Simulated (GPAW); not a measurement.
Entries from a set of simulations; values are calculated unless marked as measured.

```xyz
14
Lattice="0.000 4.554 4.554 4.554 0.000 4.554 4.554 4.554 0.000" Properties=species:S:1:pos:R:3 pbc="T T T" subject="O K ELNES/XANES of Na2MoO4 (Fd-3m) from DFT" method="X-ray absorption from dipole matrix elements to empty bands, plane-wave PAW LDA (and 1 further level or step)" program="GPAW 26.7.0" settings_of_one_run="absorber element O, edge K, core hole FCH, cutoff 500 eV, 4×4×4 k-mesh, smearing width 0.02 eV, charge keyword 0 e, hole distance 6.441 Å, k mesh spectrum 4×4×4, empty bands 125, core width tabulated 0.1559 eV" cost="7 runs, 7.8 min in all on 4 MPI ranks of Arm Neoverse V2, shared host (the runs of this entry)" notes="The holes are only 6.4 Å apart, so the shape is probably not converged with cell size; no larger cell was run here. The mesh is coarse (0.30 Å⁻¹ between points), so small maxima may be mesh ripples. The structure is a published determination, not relaxed." absorber_and_edge="O K, atom 7 of the ground-state input (counted from 1)" surroundings="1 Mo at 1.77 Å (terminal, site symmetry 3m)" highest_intensity_below_16_ev="1.7 eV above the zero, height 2.94" photon_energy_of_the_zero_with_the_added_terms="525.8 eV (raw 534.7 eV; LDA puts this hole about 4 eV below PBE, itself good to a few eV)"
Mo    6.832    6.832    6.832
Mo    4.554    4.554    4.554
Na    3.416    1.139    3.416
Na    3.416    3.416    1.139
Na    1.139    3.416    3.416
Na    1.139    1.139    1.139
O     5.809    5.809    7.854
O     5.577    3.532    5.577
O     7.854    7.854    7.854
O     3.532    5.577    5.577
O     5.809    7.854    5.809
O     5.577    5.577    3.532
O     7.854    5.809    5.809
O     3.532    3.532    3.532
```

[Logs are printed without paths, hosts, clocks, repeated set-up lines and the standing remarks that a program may print on its own settings, such as how far it seeks lower states.]

[Hosts, paths, dates, database ids (printed as entryN), source tags and the programs' standing remarks are cut or masked in the printed files.]

[Lists of maxima count a maximum above −3 eV only where it reaches 4 % of the highest in the window and stands out from its surroundings by 2 % of it (1.5 % where it reaches 55 %); shoulders and weaker maxima are passed over, and of the rest the first, up to two pre-edge ones and the few strongest are named.]
